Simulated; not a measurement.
**Bands by layer and vacuum level of the (111) face of fcc Ni (6-atom slab)**

How far below the vacuum do the levels of the (111) face of fcc Ni (6-atom slab) lie, and where along the normal do they sit?

What experiments report for this system:
- Work function, clean Ni(111): 5.27 eV (UPS secondary electron cut-off; sputtered and annealed single crystal). “Hybridization vs decoupling: influence of an h-BN interlayer on the physical properties of a lander-type molecule on Ni(111)”, 2020, pmc:7418096.
- Work function, clean Ni(111): 5.35 eV (Literature experimental value quoted in the paper's theory part, without source or temperature). Quoted in “Observation of hydrogen-induced Dzyaloshinskii-Moriya interaction and reversible switching of magnetic chirality”, 2021, arxiv:2103.01166.
- Work function, clean Ni, quoted experimental value compared with the calculated Ni(111) slab: 5.35 eV (nickel surface, literature value; literature value quoted in the theory methods; the passage does not state the surface orientation of the measured Ni). Quoted in “Low Resistance Metal Contacts to MoS2 Devices with Nickel-Etched-Graphene Electrodes”, 2014, arxiv:1410.1328.

Method: DFT, PBEsol, plane-wave PAW, scalar-relativistic; PAW set soft_1.

## 1. The structure

Symmetry: Fm-3m, No. 225, cubic system. Conventional cell: a = 3.524 Å, b = 3.524 Å, c = 3.524 Å, α = 90.00°, β = 90.00°, γ = 90.00°. Nearest to Ni lie 12 Ni at 2.49 Å.

## 2. The crystal that the slab is cut from

The crystal itself, as given and without relaxation, is the reference for what the surface changes.

The input, input.yaml:

```yaml
crystal:
  lattice:
    - [0.0, 1.761935, 1.761935]
    - [1.761935, 0.0, 1.761935]
    - [1.761935, 1.761935, 0.0]
  atoms:
    - { symbol: Ni, position: [0.0, 0.0, 0.0], spin: 1.0 }
magnetization:
  spin_polarized: true
kpoints:
  mp_grid: { grid: [12, 12, 12] }
scf:
  occupations: { method: fermi_dirac, width: 0.05 }
  n_extra_bands: 4
hamiltonian:
  xc: pbesol
  pseudopotentials: { kind: paw, paw: { folder: soft_1 }, xc_functional: pbe }
output:
  forces: true
  stress: true
```

Command:

```bash
$ dft run input.yaml --threads 8 --pin off --max-ram 22528MiB --backend cpu --events-out ev --progress --plain --runs-dir out
```

Numbers of over 12 decimals in the logs are rounded to 6 here.

The program printed:

```text
Warning: the band count 13 (scf.n_extra_bands) hosts the net moment |M| = 1.0000 μB (N_el = 18) but caps the reachable moment at 2·n_bands − N_el = 8.0000 μB, below the 14 bands that the automatic rule leaves for it — a moment growing past the seed, or the majority channel's smearing tail, pins there with fewer empty majority states than that count leaves; raise or omit scf.n_extra_bands unless the cap is intended
scf.n_extra_bands = 4 over 9 filled bands (N_el = 18.0): the run solves 13 bands
Engine: dft, aarch64-unknown-linux-gnu
Pseudopotentials: kind: paw
Pseudopotential: Ni, paw, valence charge 18, recommended cutoff 420 eV (normal), soft_1/Ni.paw
Functional definition: PBEsol
  exchange = pbesol_x
  correlation = pbesol_c
Crystal: 1 atoms, lattice volume = 10.940 Å³
Basis set: ecut = 420 eV, 181 PW (Γ), exchange–correlation on 36×36×36 points (8 copies of the dense FFT grid, shifted against one another)
Bands: 13, of which v1, the nominal top of the filled ones, is band 9 counted from 1 (8 counted from 0)
Symmetry: 48 space group operations
Space group: Fm-3m (ITA 225), of the structure as read, at distance tolerance 2.2e-5 Å
Magnetic group: BNS 225.116 (UNI 1618), of the structure as read, at distance tolerance 2.2e-5 Å
k-points: 72 of 1728
Non-local potential: Ni, projectors of the file, l = 0: 3, l = 1: 2, l = 2: 3, l = 3: 1
PAW form: soft (Blöchl's): semilocal exchange-correlation on the pseudo side does not see the compensation charge
PAW frozen core: Ni, regenerated for the run's functional, and the local potential with it (the file was generated under x = pbe(κ = 0.804, μ = 0.219515), c = pbe(β = 0.066725))
PAW one-centre angular grid: Ni, 590 points (default); XC on 64 Gauss nodes
Initial density: superposition of atomic densities (chi_scale 0.1, normalization cell)
Starting moments: Σ|m| = 1 μB on 1 of 1 site
Initial wavefunctions: pseudopotential atomic-orbital guess
Functional: x = pbesol(κ = 0.804, μ = 0.123457), c = pbesol(β = 0.046)
SCF iter   1: F=—  HF=-5804.466469 eV  |F-HF|=—  |Δ(HF+E_count)|=         —  Δρ=6.48e-2 (↑5.84e-2 ↓6.48e-2)  dr2=9.11e-1  dr2_m=8.17e-3  M=0.838 μB ∫|m|=0.894 μB  β_m=0.30  ethr=3.10e-3  ⟨swp⟩=3.3  Hψ=8347  notcnv=0
Mixer restart at iter 1: flushing history
preconditioner: auto → none  [metal: Δε(μ)=0.011 eV  Ē_g=13.335 eV  σ=0.050 eV  W_gap=0.06  n_scr=0 (ndim 8)  ℏωp=35.5 eV  f_vac=0.000  D(μ)=1.29/eV (n_scr^D=14)]
SCF iter   2: F=—  HF=-5804.214344 eV  |F-HF|=—  |Δ(HF+E_count)|=   2.52e-1  Δρ=3.43e-2 (↑2.45e-2 ↓3.43e-2)  dr2=1.64e-1  dr2_m=9.19e-3  M=0.786 μB ∫|m|=0.844 μB  β_m=0.26  ethr=3.10e-3  ⟨swp⟩=2.7  Hψ=4532  notcnv=0
SCF iter   3: F=—  HF=-5804.415669 eV  |F-HF|=—  |Δ(HF+E_count)|=   2.01e-1  Δρ=1.31e-2 (↑7.26e-3 ↓1.31e-2)  dr2=8.40e-3  dr2_m=5.54e-3  M=0.791 μB ∫|m|=0.852 μB  β_m=0.56  ethr=9.11e-4  ⟨swp⟩=2.4  Hψ=3435  notcnv=0
SCF iter   4: F=—  HF=-5804.882357 eV  |F-HF|=—  |Δ(HF+E_count)|=   4.67e-1  Δρ=2.43e-2 (↑6.26e-3 ↓2.43e-2)  dr2=5.14e-2  dr2_m=1.21e-2  M=0.714 μB ∫|m|=0.796 μB  β_m=0.56  ethr=4.67e-5  ⟨swp⟩=2.4  Hψ=4063  notcnv=0
SCF iter   5: F=—  HF=-5804.951998 eV  |F-HF|=—  |Δ(HF+E_count)|=   6.96e-2  Δρ=1.17e-2 (↑3.69e-3 ↓1.17e-2)  dr2=1.43e-2  dr2_m=2.11e-3  M=0.700 μB ∫|m|=0.786 μB  β_m=0.70  ethr=4.67e-5  ⟨swp⟩=2.7  Hψ=4188  notcnv=0
SCF iter   6: F=—  HF=-5804.966731 eV  |F-HF|=—  |Δ(HF+E_count)|=   1.47e-2  Δρ=6.27e-4 (↑1.26e-4 ↓6.27e-4)  dr2=3.05e-5  dr2_m=1.00e-5  M=0.689 μB ∫|m|=0.778 μB  β_m=0.85  ethr=4.67e-5  ⟨swp⟩=2.3  Hψ=3626  notcnv=0
SCF iter   7: F=—  HF=-5804.966800 eV  |F-HF|=—  |Δ(HF+E_count)|=   6.94e-5  Δρ=5.20e-4 (↑8.75e-5 ↓5.20e-4)  dr2=1.70e-5  dr2_m=7.90e-6  M=0.689 μB ∫|m|=0.777 μB  β_m=0.92  ethr=1.69e-7  ⟨swp⟩=2.1  Hψ=3051  notcnv=0
SCF iter   8: F=—  HF=-5804.966811 eV  |F-HF|=—  |Δ(HF+E_count)|=   1.05e-5  Δρ=9.52e-5 (↑7.70e-5 ↓9.52e-5)  dr2=1.64e-8  dr2_m=7.41e-7  M=0.688 μB ∫|m|=0.777 μB  β_m=0.96  ethr=9.44e-8  ⟨swp⟩=2.1  Hψ=2522  notcnv=0
SCF iter   9: F=—  HF=-5804.966811 eV  |F-HF|=—  |Δ(HF+E_count)|=   5.14e-9  Δρ=4.10e-5 (↑4.10e-5 ↓1.13e-5)  dr2=1.37e-7  dr2_m=2.79e-8  M=0.688 μB ∫|m|=0.776 μB  β_m=0.98  ethr=9.10e-11  ⟨swp⟩=2.1  Hψ=3256  notcnv=0
SCF iter  10: F=-5804.966811 eV  HF=-5804.966811 eV  |F-HF|=7.92e-10  |Δ(HF+E_count)|=   2.69e-8  Δρ=4.33e-6 (↑5.34e-7 ↓4.33e-6)  dr2=1.15e-9  dr2_m=5.47e-10  M=0.688 μB ∫|m|=0.776 μB  ethr=9.10e-11  ⟨swp⟩=2.0  Hψ=6650  notcnv=0
SCF 1 converged in 10 iterations: F = -5804.966811 eV  dr2 = 1.15e-9
  greatest PAW one-centre occupation: 1.001 electrons in one spin orbital (limit 2), on the Ni atom at site 0 (counted from 0), in its partial waves of l = 1
SCF converged after 10 iterations
Magnetization: 0.6881 μB (9.3441 up, 8.6559 down)
Absolute magnetization: 0.7775 μB (∫|ρ↑−ρ↓|, with the PAW one-centre terms)
Spin contamination: 0.0070 ħ² per cell (⟨S²⟩ above its minimum at these occupations)
Per-site moments (μB) at R_I (Å): [(0.726267, 1.027848)]
Free energy (F): -5804.966811 eV
Harris-Foulkes:  -5804.966811 eV  (|F-HF|=7.92e-10)
Internal energy: -5804.952616 eV  (E = F + TS)
E sigma→0 (E₀):  -5804.959714 eV
Entropy (-TS):   -0.014194 eV (-14.194 meV/atom)
Fermi energy:    17.647367 eV
--- Per-component energies (eV) ---
  E_band       = -292.412587
  E_kinetic    = 339.117126
  E_local      = -2745.700701  (includes V_loc(G=0)·N_el)
  E_nonlocal   = -115.144781
  E_hartree    = 1484.923463
  E_xc         = -112.006672
  E_vxc        = -145.155748  (∫ρ·V_xc dr)
  E_paw        = -1621.237974  (= ΣΔE_a)
  E_vpaw       = -595.379108  (= ΣTr[D̂ρ^β])
  E_aug_tail   = 0.001077  (compensation charges beyond the density's cutoff)
  E_ewald      = -3035.101444
  E_core_change = 0.197289  (= ΣΔE_core)
  E_smearing   = -0.014194  (= −TS)
  E_closure    = -0.000000  (closes the sum)
  Σ components = -5804.966811   (vs F -5804.966811, Δ=0.00e0)
--- Forces (eV/Å), atoms counted from 1 ---
  atom   1  Ni    -0.00000000     0.00000000     0.00000000
  max |Σ_I F_I| component: 1.31e-31 eV/Å
--- Stress (GPa, compression-positive) ---
      -10.105982       0.000000      -0.000000
        0.000000     -10.105982      -0.000000
        0.000000      -0.000000     -10.105982
  P = ⅓ Tr σ = -10.1060 GPa (-101.060 kbar)
```

Wall time 0.6 s (8 threads of Arm Neoverse V2, shared host); peak memory 0.28 GiB; 2.4 s of CPU time.

In the SCF lines HF is the Harris–Foulkes energy and dr2 the Hartree energy of the density residual, in eV; the loop may stop once dr2 is under the threshold and the program's other checks hold. Hψ counts applications of the Hamiltonian.

Numbers from this step:

| Quantity | Value |
| --- | --- |
| free energy | -5804.9668 eV |
| energy at zero smearing | -5804.9597 eV |
| smearing term TS | 0.01419 eV |
| Fermi energy | 17.65 eV |
| magnetization | 0.6881 μB |
| absolute magnetization | 0.7775 μB |
| site moments | 0.7263 μB |
| symmetry operations | 48 |
| pressure | -10.11 GPa |

At this lattice the functional leaves a pressure of -10.1 GPa, which narrows the bands against the functional's own equilibrium.

The run ends at a pressure of -10.11 GPa.

## 3. Relaxation

System of this step: Ni. The cell holds 6 atoms: 6 Ni. Its edges and angles: a = 2.492 Å, b = 2.492 Å, c = 23.173 Å, α = 90.0°, β = 90.0°, γ = 60.0°. It derives from Ni. How the cell was made: stoichiometric; both faces alike. Regions: L1, 1 atom (1 Ni); L2, 1 atom (1 Ni); L3, 1 atom (1 Ni); mid, 1 atom (1 Ni); rest, 2 atoms (2 Ni). Vacuum lies along c.

Levels and vacuum steps follow bond lengths, so the atoms are relaxed first. 2 atoms are held to stand for the bulk.

The input, input.yaml:

```yaml
crystal:
  lattice:
    - [2.491752373, 0.0, 0.0]
    - [1.2458761865, 2.157920855, 0.0]
    - [0.0, 0.0, 23.1725364654]
  atoms:
    - { symbol: Ni, position: [0.0, 0.0, 0.719495533], spin: 1.0 }
    - { symbol: Ni, position: [0.333333333, 0.333333333, 0.63169732], spin: 1.0 }
    - { symbol: Ni, position: [0.666666667, 0.666666667, 0.543899107], spin: 1.0 }
    - { symbol: Ni, position: [0.0, 0.0, 0.456100893], spin: 1.0 }
    - { symbol: Ni, position: [0.333333333, 0.333333333, 0.36830268], spin: 1.0 }
    - { symbol: Ni, position: [0.666666667, 0.666666667, 0.280504467], spin: 1.0 }
magnetization:
  spin_polarized: true
kpoints:
  mp_grid: { grid: [12, 12, 1] }
scf:
  occupations: { method: fermi_dirac, width: 0.05 }
  n_extra_bands: 8
hamiltonian:
  xc: pbesol
  pseudopotentials: { kind: paw, paw: { folder: soft_1 }, xc_functional: pbe }
output:
  forces: true
  write_potential: true
  volumetric_format: []
relax:
  f_tol: 0.03
  max_steps: 45
  constraints: [{ sites: [2, 3] }]
```

The program printed:

```text
[...]
Crystal: 6 atoms, lattice volume = 124.599 Å³
Basis set: ecut = 420 eV, 2351 PW (Γ), exchange–correlation on 36×36×320 points (8 copies of the dense FFT grid, shifted against one another)
Bands: 62, of which v1, the nominal top of the filled ones, is band 54 counted from 1 (53 counted from 0)
Symmetry: 12 space group operations
[...]
k-points: 19 of 144
[...]
Starting moments: Σ|m| = 6 μB on 6 of 6 sites
[...]
SCF iter   1: F=—  HF=-34823.834565 eV  |F-HF|=—  |Δ(HF+E_count)|=         —  Δρ=3.35e-2 (↑2.05e-2 ↓3.35e-2)  dr2=4.62e0  dr2_m=9.43e-2  M=5.295 μB ∫|m|=5.651 μB  β_m=0.30  ethr=3.10e-3  ⟨swp⟩=7.2  Hψ=10045  notcnv=0
[...]
spin=Collinear: LDOS preconditioning applied to the charge; magnetization (m = ρ↑ − ρ↓) channel mixes plain (no charge-response kernel on spin).
SCF iter   2: F=—  HF=-34824.109854 eV  |F-HF|=—  |Δ(HF+E_count)|=   2.75e-1  Δρ=8.98e-3 (↑8.76e-3 ↓8.98e-3)  dr2=3.24e-1  dr2_m=3.97e-2  M=5.177 μB ∫|m|=5.585 μB  β_m=0.32  ethr=3.10e-3  ⟨swp⟩=2.1  Hψ=4053  notcnv=0  defer=18
[...]
SCF iter  12: F=-34828.213717 eV  HF=-34828.213724 eV  |F-HF|=7.01e-6  |Δ(HF+E_count)|=   5.53e-7  Δρ=7.21e-5 (↑1.87e-5 ↓7.21e-5)  dr2=8.43e-6  dr2_m=1.50e-6  M=3.952 μB ∫|m|=4.554 μB  ethr=6.34e-9  ⟨swp⟩=9.7  Hψ=21530  notcnv=0
SCF 1 converged in 12 iterations: F = -34828.213717 eV  dr2 = 8.43e-6
[...]
relax step   1: F+E_penalty+E_count = -34828.21371688 eV  Δ(F+E_penalty+E_count) = +0.000e0 eV  max|allowed force component| = 5.105e-1 eV/Å  Δτ_max = 0.0000 Å  (12 SCF iters, dr2 threshold 2.25e-5 eV, accepted)
[...]
Starting moments: Σ|m| = 6 μB on 6 of 6 sites; this step starts from the density that it was given
[...]
iter 1 solved again at ethr=1.46e-4 eV; its pass at ethr=3.10e-3 eV (dr2=1.57e-1 eV) is discarded
[...]
SCF iter   8: F=-34828.263754 eV  HF=-34828.263757 eV  |F-HF|=3.13e-6  |Δ(HF+E_count)|=   5.08e-8  Δρ=4.58e-5 (↑1.69e-5 ↓4.58e-5)  dr2=3.75e-6  dr2_m=5.30e-7  M=3.950 μB ∫|m|=4.543 μB  ethr=4.75e-9  ⟨swp⟩=9.8  Hψ=21157  notcnv=0
SCF 2 converged in 8 iterations: F = -34828.263754 eV  dr2 = 3.75e-6
relax step   2: F+E_penalty+E_count = -34828.26375402 eV  Δ(F+E_penalty+E_count) = -5.004e-2 eV  max|allowed force component| = 3.010e-1 eV/Å  Δτ_max = 0.0686 Å  (8 SCF iters, dr2 threshold 1.63e-5 eV, accepted)
SCF iter   1: F=—  HF=-34828.299455 eV  |F-HF|=—  |Δ(HF+E_count)|=         —  Δρ=6.81e-3 (↑3.72e-3 ↓6.81e-3)  dr2=2.83e-1  dr2_m=1.55e-2  M=3.959 μB ∫|m|=4.537 μB  β_m=0.30  ethr=2.53e-3  ⟨swp⟩=5.4  Hψ=6428  notcnv=0  defer=5
[...]
SCF iter   9: F=-34828.286247 eV  HF=-34828.286250 eV  |F-HF|=2.28e-6  |Δ(HF+E_count)|=   4.52e-7  Δρ=1.71e-5 (↑1.71e-5 ↓1.33e-5)  dr2=2.38e-6  dr2_m=1.03e-7  M=3.947 μB ∫|m|=4.525 μB  ethr=3.25e-9  ⟨swp⟩=9.7  Hψ=21483  notcnv=0
SCF 3 converged in 9 iterations: F = -34828.286247 eV  dr2 = 2.38e-6
relax step   3: F+E_penalty+E_count = -34828.28624746 eV  Δ(F+E_penalty+E_count) = -2.249e-2 eV  max|allowed force component| = 3.235e-2 eV/Å  Δτ_max = 0.0904 Å  (9 SCF iters, dr2 threshold 5.66e-6 eV, accepted)
SCF iter   1: F=—  HF=-34828.286631 eV  |F-HF|=—  |Δ(HF+E_count)|=         —  Δρ=4.90e-4 (↑3.56e-4 ↓4.90e-4)  dr2=1.26e-3  dr2_m=7.62e-5  M=3.945 μB ∫|m|=4.524 μB  β_m=0.65  ethr=2.15e-5  ⟨swp⟩=3.1  Hψ=4875  notcnv=0  defer=32
[...]
SCF iter  11: F=-34828.286472 eV  HF=-34828.286472 eV  |F-HF|=7.68e-8  |Δ(HF+E_count)|=   3.90e-9  Δρ=4.37e-6 (↑7.00e-7 ↓4.37e-6)  dr2=7.89e-8  dr2_m=4.62e-9  M=3.947 μB ∫|m|=4.526 μB  ethr=6.29e-12  ⟨swp⟩=7.0  Hψ=15661  notcnv=0
SCF 4 converged in 11 iterations: F = -34828.286472 eV  dr2 = 7.89e-8
relax step   4: F+E_penalty+E_count = -34828.28647152 eV  Δ(F+E_penalty+E_count) = -2.241e-4 eV  max|allowed force component| = 1.496e-3 eV/Å  Δτ_max = 0.0082 Å  (11 SCF iters, accepted)
NSCF: frozen V_eff on 19 k-points
the band table was solved once a step of the walk had ended and its energy, with any forces and stress, was formed, with the checks that follow a solve (11666 applications of the Hamiltonian). They found nothing against the state; the energy, forces and stress were not computed again (output.eigenvalues in the input reference)
WARN: The output density's exchange-correlation potential varies sharply where the density is thin. Do not read a vacuum level from v_tot or v_xc, or from such a field of the output density. On a cell that repeats whose density bears no net charge and no dipole along the vacuum's axis use v_es (v_loc + v_h of the components); under efield.dipole_correction with no amplitude use v_es + v_field, which holds any externa [...]
SCF converged after 11 iterations
Magnetization: 3.9469 μB (55.9735 up, 52.0265 down)
Absolute magnetization: 4.5333 μB (∫|ρ↑−ρ↓|, with the PAW one-centre terms)
[...]
Per-site moments (μB) at R_I (Å): [(0.701881, 0.998749), (0.721253, 0.998749), (0.677995, 1.006491), (0.677995, 1.006491), (0.721253, 0.998749), (0.701881, 0.998749)]
Free energy (F): -34828.286472 eV
[...]
Internal energy: -34828.194493 eV  (E = F + TS)
E sigma→0 (E₀):  -34828.240482 eV
Entropy (-TS):   -0.091978 eV (-15.330 meV/atom)
Fermi energy:    6.919597 eV
[...]
--- Forces (eV/Å), atoms counted from 1 ---
  atom   1  Ni    -0.00000000     0.00000000    -0.00033375
  atom   2  Ni     0.00000000    -0.00000000    -0.00149636
  atom   3  Ni    -0.00000000    -0.00000000    -0.29621015
  atom   4  Ni     0.00000000     0.00000000     0.29621015
  atom   5  Ni     0.00000000     0.00000000     0.00149636
  atom   6  Ni    -0.00000000    -0.00000000     0.00033375
  max |Σ_I F_I| component: 2.56e-17 eV/Å
--- Band table (eV; the first three rows and the last of 38) ---
  k-point 0 ↑: bands = [... 50 lower, 5.5877, 5.6780, 5.6780, 5.9352, 5.9352, 6.1993, 6.1993, 6.2991, ... 4 higher]
  k-point 1 ↑: bands = [... 50 lower, 5.5980, 5.7080, 5.7244, 5.7463, 5.9015, 5.9447, 6.2037, 6.3063, ... 4 higher]
  k-point 2 ↑: bands = [... 50 lower, 5.4761, 5.5863, 5.7028, 5.7805, 5.9637, 6.2147, 6.2303, 6.3250, ... 4 higher]
  k-point 18 ↓: bands = [... 50 lower, 6.9222, 7.0024, 7.0024, 7.0187, 11.8278, 11.8297, 11.8297, 12.1281, ... 4 higher]
--- Relaxed structure (4 steps of the walk, 4 accepted, 0 SCFs on fresh bases) ---
  F+E_penalty+E_count = -34828.28647152 eV   max|allowed force component| = 1.496e-3 eV/Å
  atoms:
    - { symbol: Ni, position: [-7.757686222039781e-18, 0, 0.712988] }
    - { symbol: Ni, position: [0.333333, 0.333333, 0.628946] }
    - { symbol: Ni, position: [0.666667, 0.666667, 0.543899107] }
    - { symbol: Ni, position: [0.0, 0.0, 0.456101] }
    - { symbol: Ni, position: [0.333333, 0.333333, 0.371054] }
    - { symbol: Ni, position: [0.666667, 0.666667, 0.287012] }
```

The job ended after 12 s (8 threads; peak memory 0.79 GiB; 90 s of CPU time).

The steps of the relaxation:

```tsv
step	energy less that of the first step (eV)	largest force component (eV/Å)
1	0.0000	0.5105
2	-0.0500	0.3010
3	-0.0725	0.0324
4	-0.0728	0.0015
```

The run keeps the 12 symmetry operations that it works with, so distortions that break them were not tested.

The atoms that moved most (Å):

```tsv
atom	dx	dy	dz	length
Ni1	0.000	0.000	-0.151	0.151
Ni6	0.000	0.000	0.151	0.151
Ni5	0.000	0.000	0.064	0.064
Ni2	0.000	0.000	-0.064	0.064
```

The relaxed structure:

```xyz
6
Lattice="2.4918 0.0000 0.0000 1.2459 2.1579 0.0000 0.0000 0.0000 23.1725" Properties=species:S:1:pos:R:3
Ni    0.0000    0.0000   16.5218
Ni    1.2459    0.7193   14.5743
Ni    2.4918    1.4386   12.6035
Ni    0.0000    0.0000   10.5690
Ni    1.2459    0.7193    8.5983
Ni    2.4918    1.4386    6.6508
```

This step gave:

```yaml
free_energy: -34828.2865 eV
energy_at_zero_smearing: -34828.2405 eV
smearing_term_ts: 0.09198 eV
fermi_energy: 6.920 eV
magnetization: 3.947 μB
absolute_magnetization: 4.533 μB
site_moments: 0.7019, 0.7213, 0.6780, 0.6780, 0.7213, 0.7019 μB
symmetry_operations: 12
work_function_upper_face: 5.152 eV
work_function_lower_face: 5.152 eV
```

The relaxation ends 12 meV an atom lower, with a largest force component of 0.0015 eV/Å on the free atoms.

(Part 1 of 3 ends here.)

[Logs are printed without paths, hosts, clocks, repeated set-up lines and the standing remarks that a program may print on its own settings, such as how far it seeks lower states.]

[Hosts, paths, dates, database ids (printed as entryN), source tags and the programs' standing remarks are cut or masked in the printed files.]

[Maps of the electrostatic potential energy from the program leave out the sawtooth potential of an applied field or a dipole correction, so their vacuum need not be flat; work functions include it.]
